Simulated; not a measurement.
# Phonon-limited resistivity of ScAl₃ at 150 K: departure from the linear law with five Einstein modes

ScAl₃ in its ordered cubic form is best known as the precipitate that strengthens aluminium–scandium alloys, and ordered aluminides of this kind are also studied as conductors for narrow wiring. In a clean crystal the phonons set the resistivity, and cooling lowers it. I want to know how much more is gained at 150 K than a resistivity proportional to T would promise. A full transport calculation exists; this estimate by hand is to show whether its value makes sense.

## From the field to a single relaxation time

A field E along x drives the electrons, and collisions restore the balance. I write the disturbed occupation as

f = f₀ + (−∂f₀/∂ε) φ

and assume that the field shifts the Fermi surface rigidly, so that one time τ serves all electrons:

φ = −eEτ v_x

The current density is −(e/V) Σ v_x (f − f₀), with the sum over all states, spin included, in the volume V. At these temperatures −∂f₀/∂ε is narrow enough to act as δ(ε − E_F), which gives

σ = (e²τ/V) Σ v_x² δ(ε − E_F) = ε₀ω_p²τ

ω_p² = (e²/ε₀V) Σ v_x² δ(ε − E_F)

The Fermi-surface average thus takes the place of ne²/m.

For τ I need the linearised Boltzmann equation. With P_kk′ the equilibrium rate of transitions between two states, it reads

eE v_x (−∂f₀/∂ε) = −(1/k_BT) Σ_k′ P_kk′ (φ_k − φ_k′)

The rigid shift cannot satisfy this for every k. I therefore multiply by v_x and sum over k, which is the lowest-order variational solution. Since P is symmetric,

1/τ = Σ_kk′ P_kk′ (v_x − v_x′)² / [2k_BT Σ v_x² δ(ε − E_F)]

## The phonon integral

I keep the phonons in equilibrium, with occupation n, so there is no drag. The golden rule with matrix element g_ph gives equal total rates for absorption and emission, hence a factor of two. Phonon energies are small on the scale over which velocities and matrix elements change, so both electron states may be put on the Fermi surface. What remains of the electron energies is

∫dε f₀(ε)[1 − f₀(ε + ħω)] = ħω(n + 1)

Together with the factor n for absorption, and with x = ħω/k_BT,

n(n + 1) = 1/[4 sinh²(x/2)]

I collect the matrix elements in the transport Eliashberg function, which weights each scattering by the loss of velocity along the current:

α²F_tr(ω) = Σ |g_ph|² (v_x − v_x′)² δ(ε_k − E_F) δ(ε_k′ − E_F) δ(ħω − ħω_ph) / [2 Σ v_x² δ(ε − E_F)]

Then

1/τ = (4π/ħk_BT) ∫d(ħω) ħω α²F_tr n(n + 1)

1/τ = (4πk_BT/ħ) ∫(dω/ω) α²F_tr [(x/2)/sinh(x/2)]²

The square bracket, squared, is the Einstein heat-capacity function. For small x it is 1 − x²/12, so at high temperature the linear law ħ/τ = 2πλ_tr k_BT appears, with λ_tr = 2∫(dω/ω) α²F_tr.

Now I cut the spectrum into five bins and replace each by one mode carrying the bin's share λᵢ. The first correction goes as x², which is why I place each mode at the root-mean-square energy of its bin:

ħ/τ = 2πk_BT Σ λᵢgᵢ, gᵢ = [(xᵢ/2)/sinh(xᵢ/2)]²

| quantity | symbol | value | unit | origin |
| --- | --- | --- | --- | --- |
| Drude plasma energy | ħω_p | 5.693 | eV | computed [1] |
| temperature | T | 150 | K | chosen condition |
| share of the transport coupling from phonons between 0.0 and 8.3 meV | λ_1 | 6.89×10⁻⁴ | – | computed [1] |
| their root-mean-square energy | ħω_1 | 7.08 | meV | computed [1] |
| share of the transport coupling from phonons between 8.3 and 16.7 meV | λ_2 | 0.0100 | – | computed [1] |
| their root-mean-square energy | ħω_2 | 13.7 | meV | computed [1] |
| share of the transport coupling from phonons between 16.7 and 25.0 meV | λ_3 | 0.0564 | – | computed [1] |
| their root-mean-square energy | ħω_3 | 22.1 | meV | computed [1] |
| share of the transport coupling from phonons between 25.0 and 33.3 meV | λ_4 | 0.0798 | – | computed [1] |
| their root-mean-square energy | ħω_4 | 29.9 | meV | computed [1] |
| share of the transport coupling from phonons between 33.3 and 41.7 meV | λ_5 | 0.0662 | – | computed [1] |
| their root-mean-square energy | ħω_5 | 37.2 | meV | computed [1] |
| meshes of the full calculation: k mesh of the density; phonon wavevectors solved; fine mesh of the Fermi-surface sums (the scattering mesh) | meshes | 12×12×12; 3×3×3; 20×20×20 | – | computed [1] |
| mean resistivity at 300 K on a scattering mesh of half the divisions, relative to the full mesh (a gauge of the mesh error) | δ_mesh | 8.4 | % | computed [1] |

[1] Computed: unnamed code, DFT PBE, scalar-relativistic, plane waves, PAW; PAW set soft_1.

Constants: k_B = 8.6173×10⁻⁵ eV/K; ε_0 = 8.8542×10⁻¹² F/m; ħ = 6.5821×10⁻¹⁶ eV s.

## Numbers at 150 K

The thermal energy is

k_BT = 8.6173×10⁻⁵ eV/K × 150 K × 10³ meV/eV = 12.93 meV

For the first bin, half the reduced energy is

x₁/2 = 7.08/(2 × 12.93) = 0.2738

and the other four follow in the same way. The weights are

g₁ = (0.2738/sinh 0.2738)² = 0.975

g₂ = (0.5298/sinh 0.5298)² = 0.911

g₃ = (0.8546/sinh 0.8546)² = 0.788

g₄ = (1.156/sinh 1.156)² = 0.652

g₅ = (1.439/sinh 1.439)² = 0.523

The coupling still active at this temperature is

λ_eff = 6.89×10⁻⁴ × 0.975 + 0.0100 × 0.911 + 0.0564 × 0.788 + 0.0798 × 0.652 + 0.0662 × 0.523 = 0.141

The full coupling is

λ_tr = 6.89×10⁻⁴ + 0.0100 + 0.0564 + 0.0798 + 0.0662 = 0.213

The scattering rate follows as

ħ/τ = 2π × 12.93 meV × 0.141 = 11.46 meV

For the resistivity I write 1/σ with energies in eV. The units reduce to s·m/F, which is Ω m, and 1 Ω m is 10⁸ µΩ cm:

ρ = ħ(ħ/τ)/[ε₀(ħω_p)²]

ρ = 6.5821×10⁻¹⁶ × 11.46×10⁻³/(8.8542×10⁻¹² × 5.693²) × 10⁸ = 2.63 µΩ cm

Plasma energy and temperature prefactor cancel in the share of the linear law that is left:

ρ/ρ_lin = λ_eff/λ_tr = 0.141/0.213 = 0.662

| step | symbol | value | unit |
| --- | --- | --- | --- |
| thermal energy | k_BT | 12.93 | meV |
| thermal weight of bin 1 | g_1 | 0.975 | – |
| thermal weight of bin 2 | g_2 | 0.911 | – |
| thermal weight of bin 3 | g_3 | 0.788 | – |
| thermal weight of bin 4 | g_4 | 0.652 | – |
| thermal weight of bin 5 | g_5 | 0.523 | – |
| effective coupling at this temperature | λ_eff | 0.141 | – |
| full transport coupling | λ_tr | 0.213 | – |
| scattering rate | ħ/τ | 11.46 | meV |
| resistivity | ρ | 2.63 | µΩ cm |
| share of the linear law that is left | ρ/ρ_lin | 0.662 | – |

## Against the full solution

| quantity | this estimate | held against | unit | estimate less reference |
| --- | --- | --- | --- | --- |
| resistivity at 150 K | 2.63 | 2.46 (a) | µΩ cm | +0.17 (+6.9 %) |
| resistivity at 150 K, against the run's own lowest-order value | 2.63 | 2.67 (a) | µΩ cm | −0.040 (−1.5 %) |

(a) Full calculation, as in [1].

Both references are computed, and they share their couplings and plasma energy with my estimate. The comparison therefore tests the formula and its evaluation, not the couplings.

The second line shows that five modes on a sharp Fermi surface come within 2 % of the run's own lowest-order value. The main error is the rigid shift: the two references differ by 0.21 µΩ cm on the same data. The full solution lets the disturbance vary over the Fermi surface and with energy, and the variational value can only lie above it. My slightly low evaluation hides 0.04 µΩ cm of that excess.

The excess grows on cooling: in the full calculation it is only 1 to 2 % from room temperature upward, but about 9 % at 150 K. My share of the linear law is therefore too high. Set against the same linear law, the full value of 2.46 µΩ cm leaves a share of 0.662 × 2.46/2.63, or about 0.62.

The reference has its own doubt. Halving the divisions of the scattering mesh changes the 300 K resistivity by 8.4 %, and the run's strict test marks the resistivity as not yet converged. A like change at 150 K is about 0.2 µΩ cm, so even the first decimal of 2.46 µΩ cm is uncertain. An error common to all bins cancels in the share, however.

An error in the phonon energies does not cancel. The logarithmic derivative of a weight with respect to its phonon energy is 2 − x coth(x/2), about −0.8 for the strongest bin. If all phonon energies were too high by 3 %, the share would come out too low by 2 to 3 %; if they were too low, it would come out too high by as much.

So at 150 K the resistivity has fallen about one third below the linear law in this estimate, and slightly more in the full solution. The bins above 25 meV cause most of the fall, because they carry most of the coupling and are already partly frozen out.

## Where the formula holds

**Higher temperature.** In this formula the shortfall shrinks as x²/12. For a 30 meV phonon it is still about a tenth at room temperature, so even there the linear law is not quite reached. Far above room temperature, anharmonic shifts of the phonons and thermal expansion change the couplings themselves.

**Lower temperature.** The rigid shift fails first: in the full calculation its excess is already about 60 % at 50 K. Below roughly 40 K five modes are also too coarse, since each freezes out exponentially while the acoustic spectrum reaches down to zero energy. For long waves the Fermi-surface phase space, the squared matrix element and the squared velocity change contribute ω, ω and ω². Then α²F_tr goes as ω⁴, and the integral gives ρ ∝ T⁵, the Bloch–Grüneisen law, as long as drag is absent. In a real sample, impurities and site disorder then leave a constant residual resistivity.

**Size and doping.** In films or wires, surface and grain-boundary scattering must be added, even when the thickness is a few times the mean free path. Light doping mainly adds a residual term; heavy doping changes the Fermi surface, and with it ω_p and the couplings.

**Coupling.** A single relaxation time for well-defined electron states requires ħ/τ to be small against the electronic energy scales. At about 11 meV against energies of order eV, this is safe here. With much stronger scattering the mean free path would approach the atomic spacing, and the resistivity would saturate.

Wall times in the study that this comes from, which may hold more runs than are used here (PBE, ScAl3, 4 atoms, cutoff 420 eV), all on 1 × NVIDIA GB200 (shared by up to 2 runs) with 16 threads of Arm Neoverse V2, shared host:

| run | k-mesh | q-mesh | dense mesh | wall time |
| --- | --- | --- | --- | --- |
| cell relaxation | 8×8×8 | – | – | 2.5 s |
| DFPT phonons and electron-phonon coupling | 12×12×12 | 3×3×3 | 20×20×20 | 34 s |

[Starting structures of one or more of these runs were taken from the Materials Project.]
